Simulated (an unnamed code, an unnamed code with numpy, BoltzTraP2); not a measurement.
# What limits the mobility in GaAs, part 2 of 2

Estimate the carrier mobilities of GaAs from masses, dielectric constants, phonons and deformation potentials.

unnamed code; DFT LDA, scalar-relativistic, plane waves, PAW.

So far, mean eps_0 (ions relaxed, fixed cell): step 5 (linear response at Γ) 17.0.

### 6. Polaron and mobility models (continued)

Parabolic valleys; elastic rates added, polar scattering with in-scattering (Rode's ladder). Holes at 300 K, model:

```
n = N_ionised (cm^-3)  mobility (cm²/Vs)  |S| (uV/K)  conductivity (S/cm)  power factor (uW/cm K²)
              1.00e15                605        1068               0.0969                    0.111
              1.00e16                591         872                0.946                    0.719
              1.00e17                528         683                 8.45                     3.94
              1.00e18                386         508                 61.9                       16
              1.00e19                250         331                  401                       44
              1.00e20                173         149                 2770                     61.6
```

Isotropic Froehlich model, one effective LO mode; binding, v, w, mass and radius near 0 K, while the mobility takes v and w at 300 K. Polarons, by row:

```
 carrier  Froehlich alpha  alpha hw (meV)  Feynman binding energy (meV)     v     w  model mass v²/w² (band masses)  radius (Å)  Hellwarth mobility at 300 K (cm²/Vs)
electron           0.0205           0.703                         0.706  2.95  2.94                               1        1430                                102000
    hole            0.114            3.92                          3.94  2.96  2.93                            1.02         109                                   853
```

300 K, model. The mobility by carriers; values in cm²/Vs:

```
carriers (cm^-3)  electron, mobility  hole, mobility
          1.0e15               1.1e5             605
          1.0e16               82300             591
          1.0e17               56300             528
          1.0e18               47200             386
          1.0e19               42100             250
          1.0e20               35200             173
```

Models at n = N_ionised = 1e16 cm^-3; no intervalley or optical deformation scattering. Electron mobility against temperature; values in cm²/Vs:

```
temperature (K)  Hellwarth polaron  acoustic  polar optical  impurity  total
            100              7.9e5     1.2e7          2.4e6     2.8e5  1.8e5
            150              2.8e5     7.0e6          5.5e5     3.9e5  1.4e5
            200              1.7e5     4.6e6          2.6e5     5.1e5  1.1e5
            300              1.0e5     2.6e6          1.2e5     7.8e5  82300
            400              78000     1.7e6          85800     1.1e6  67100
            500              65200     1.2e6          69600     1.4e6  58100
            700              51500     7.3e5          54700     2.0e6  47300
```

Models at n = N_ionised = 1e16 cm^-3; no intervalley or optical deformation scattering. The hole mobility by temperature; values in cm²/Vs:

```
temperature (K)  Hellwarth polaron  acoustic  polar optical  impurity  total
            100               6600      7690          23400     30500   3690
            150               2340      4190           5270     49500   1870
            200               1420      2720           2370     70500   1120
            300                853      1480           1060     1.2e5    591
            400                650       962            730     1.7e5    400
            500                544       688            589     2.2e5    303
            700                431       416            462     3.5e5    205
```

Formulas: α = (e²/4πε₀ħ)(1/ε∞ − 1/ε₀)√(m/2ħω) with the density-of-states mass of one valley; Feynman's variational v and w at temperature (Ōsaka), with Hellwarth's mobility on the conductivity mass; acoustic rate ∝ D² kT g(E)/C; Brooks–Herring impurities; elastic rates added at each energy, and the polar term solved with its in-scattering on Rode's ladder of energies E ± ħω; hydrogenic level 13.6 eV · m/ε₀² on the conductivity mass. The relaxation-time rows were computed again from the same inputs, since a first pass had left out the in-scattering and read low.

The models took:

| Quantity | Value |
| --- | --- |
| masses from | DFT LDA, scalar-relativistic, plane waves, PAW  |
| coupling from | DFT LDA, scalar-relativistic, plane waves, PAW  |
| ε∞ | 15.05  |
| ε static | 17.04  |
| LO energy | 34.3 meV, effective (Hellwarth-Biaggio B) |
| longitudinal modulus | 127.3 GPa |
| potential reference | deepest semicore band  |
| electron DOS mass | 0.0175 m_e, one valley and band |
| electron conductivity mass | 0.0175 m_e |
| electron valleys or bands | 1  |
| electron deformation potential | 8.54 eV (0.5 at least) |
| hole DOS mass | 0.543 m_e, one valley and band |
| hole conductivity mass | 0.372 m_e |
| hole valleys or bands | 3  |
| hole deformation potential | 5.94 eV (0.5 at least) |

### 7. What came out

```json
{"electron polaron": "α = 0.0205, binding 0.706 meV, Hellwarth mobility (polar modes) 1.0e5 cm²/Vs at 300 K", "hole polaron": "α = 0.114, binding 3.94 meV, Hellwarth mobility (polar modes) 853 cm²/Vs at 300 K", "electron mobility, model, 300 K, 1e17 cm⁻³": "56300 cm²/Vs", "hole mobility, model, 300 K, 1e17 cm⁻³": "528 cm²/Vs", "electron hydrogenic level": "0.821 meV, effective-mass donor or acceptor, conductivity mass and static constant", "electron bohr radius": "515 Å", "hole hydrogenic level": "17.4 meV, effective-mass donor or acceptor, conductivity mass and static constant", "hole bohr radius": "24.3 Å", "Fröhlich estimate of the gap shift": "-4.6 meV, zero-point, weak-coupling estimate", "Wannier exciton binding": "1.01, 0.784 meV, with eps_inf and with eps_static"}
```

In words: The relaxation-time mobilities include in-scattering, computed again from the inputs after a first pass without it. Both carriers couple weakly to the polar modes (α under 1), and a band picture holds. The continuum model cannot tell whether a carrier traps itself on a few atoms, as holes do in many halides and oxides. With so small a gap the lightly doped rows ignore the carriers excited across it. Two models stand side by side: the polaron model dresses the carrier and counts polar modes alone, while the relaxation-time model keeps the bare mass and adds acoustic and impurity scattering, so their mobilities need not agree. Hellwarth's formula also reads low where kT is well under the phonon energy, by about 3kT/2ħω. For electrons at 300 K and 1e16 cm⁻³ the polar optical scattering limits the model's mobility. For holes at 300 K and 1e16 cm⁻³ the polar optical scattering limits the model's mobility. These are closed-form models on parabolic, isotropic bands, good for trends. They leave out intervalley, optical deformation and piezoelectric scattering, so where polar coupling is weak the mobilities can be several times too high, for holes up to ten times. Semilocal functionals usually give gaps that are too small, and light masses that are too light along with them. Spin–orbit coupling is left out, which can shift and split bands of the heavier elements. The cell is held at the given size, where this functional leaves a pressure of -1.9 GPa; gaps, masses and elastic constants belong to that cell.

Calculation against experiment:

```
                  quantity  measured              LDA
band gap (direct gap) (eV)     1.418  0.28 (-1.13 eV)
```

Measured values from arxiv:0805.2212 (2008).

**Verdict.** The band gap is off by -1.13 eV: a clear miss. Local and semilocal functionals usually give gaps below the measured ones. An optical gap can lie under the band gap by the exciton's binding. Zero-point and thermal motion shift the measured gap.

Wall times in the study that this comes from, which may hold more runs than are used here (unnamed code, LDA, GaAs, 2 atoms, k-mesh 12×12×12, cutoff 420 eV), all on 4 threads of Intel Xeon Platinum 8375C at 2.90GHz (Ice Lake), shared host:

| run | wall time |
| --- | --- |
| SCF | 1.3 s |
| SCF and states at listed k-points, from a saved state | 2.7 s |
| DFPT phonons | 36 s |

[Launcher and loader lines and one remark on files are left out of these logs.]

[Logs are printed without paths, hosts, clocks, repeated set-up lines and the standing remarks that a program may print on its own settings, such as how far it seeks lower states.]

[Hosts, paths, dates, database ids (printed as entryN), source tags and the programs' standing remarks are cut or masked in the printed files.]
